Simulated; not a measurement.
# Settings and their price: Pnnm (COD entry) AlH3, size series (96 atoms)

The cell holds 96 atoms: 24 Al and 72 H. Its edges and angles: a = 10.761 Å, b = 7.356 Å, c = 11.550 Å, α = 90.0°, β = 90.0°, γ = 90.0°. It derives from AlH3 (Pnnm, COD entry), repeated 2×1×2. Pnnm (COD entry) AlH3 (cell 5.381, 7.356, 5.775, 90, 90, 90), 2 x 1 x 2 conventional cells; ideal positions.

Geometry: as built.

Reference run: Kohn-Sham DFT, PBE, PAW (set soft_2), plane waves, cutoff 420 eV, k-mesh 2×4×2, gaussian smearing of 0.025 eV.

- r.m.s. force component: 0.3618 eV/Å
- pressure: 0.1873 GPa
- gap (highest filled to lowest empty level): 3.037 eV
- SCF cycles: 7
- time: 31 s on 8 threads of Arm Neoverse V2, shared host

**Question.** The cell is repeated and solved at Γ. How do error, time and memory go?
- plane waves, 96 atoms (1×1×1)
- support functions, 96 atoms (1×1×1)
- plane waves, 192 atoms (1×2×1)
- support functions, 192 atoms (1×2×1)
- support functions, 1152 atoms (2×3×2)
- truncated density matrix, 1152 atoms (2×3×2)

Differences are against the typed cell on a 2×4×2 mesh, which samples like Γ on 1536 atoms (r.m.s. force component 0.362 eV/Å, gap 3.04 eV). Every repeated cell is solved at Γ, and forces are averaged over the copies of each atom. Hardware: 8 threads of Arm Neoverse V2, shared host.

```tsv
atoms	repeats	basis	Δ force, r.m.s. (meV/Å)	Δ energy (meV/atom)	less plane waves of the same size (meV/atom)	gap (eV)	spread among copies (meV/Å)	SCF cycles	time	host memory (GiB)
96	1×1×1	plane waves	25.6	12.2	-	3.24	-	7	1.3 s	0.78
96	1×1×1	support functions	25.5	10.4	-1.8	3.24	-	9	12 s	1.4
192	1×2×1	plane waves	7.37	4.17	-	3.09	0	7	4.8 s	1.9
192	1×2×1	support functions	7.30	2.33	-1.8	3.09	0	9	23 s	2.6
1152	2×3×2	support functions	0.589	-1.81	-	3.04	0.10	11	4.8 min	11
1152	2×3×2	truncated density matrix	0.64	-1.81	-	-	0.12	10	14 min	14
```

Repeating the cell at Γ samples more k-points: in plane waves the energy difference from the dense mesh goes from 12.2 meV/atom at 96 atoms to 4.17 at 192, and the force difference from 26 to 7.4 meV/Å; the gap goes from 3.24 to 3.09 eV. At 1152 atoms truncation (run in mixed precision) changes the energy by +0.0008 meV/atom and takes 2.8 times the time of the full density matrix. At equal size the support functions lie 1.8 meV/atom below plane waves, likely because their grid holds more waves than 420 eV; no run tests this. At the largest size the support functions' forces differ from the reference by 0.16 % of the r.m.s. force, which holds the difference of sampling between the two as well as that of the basis. In some support-function runs the search for missed states was left out or partial. Plane waves may use the symmetry of this cell, which the support-function runs switch off.

[Logs are printed without paths, hosts, clocks, repeated set-up lines and the standing remarks that a program may print on its own settings, such as how far it seeks lower states.]

[Hosts, paths, dates, database ids (printed as entryN), source tags and the programs' standing remarks are cut or masked in the printed files.]
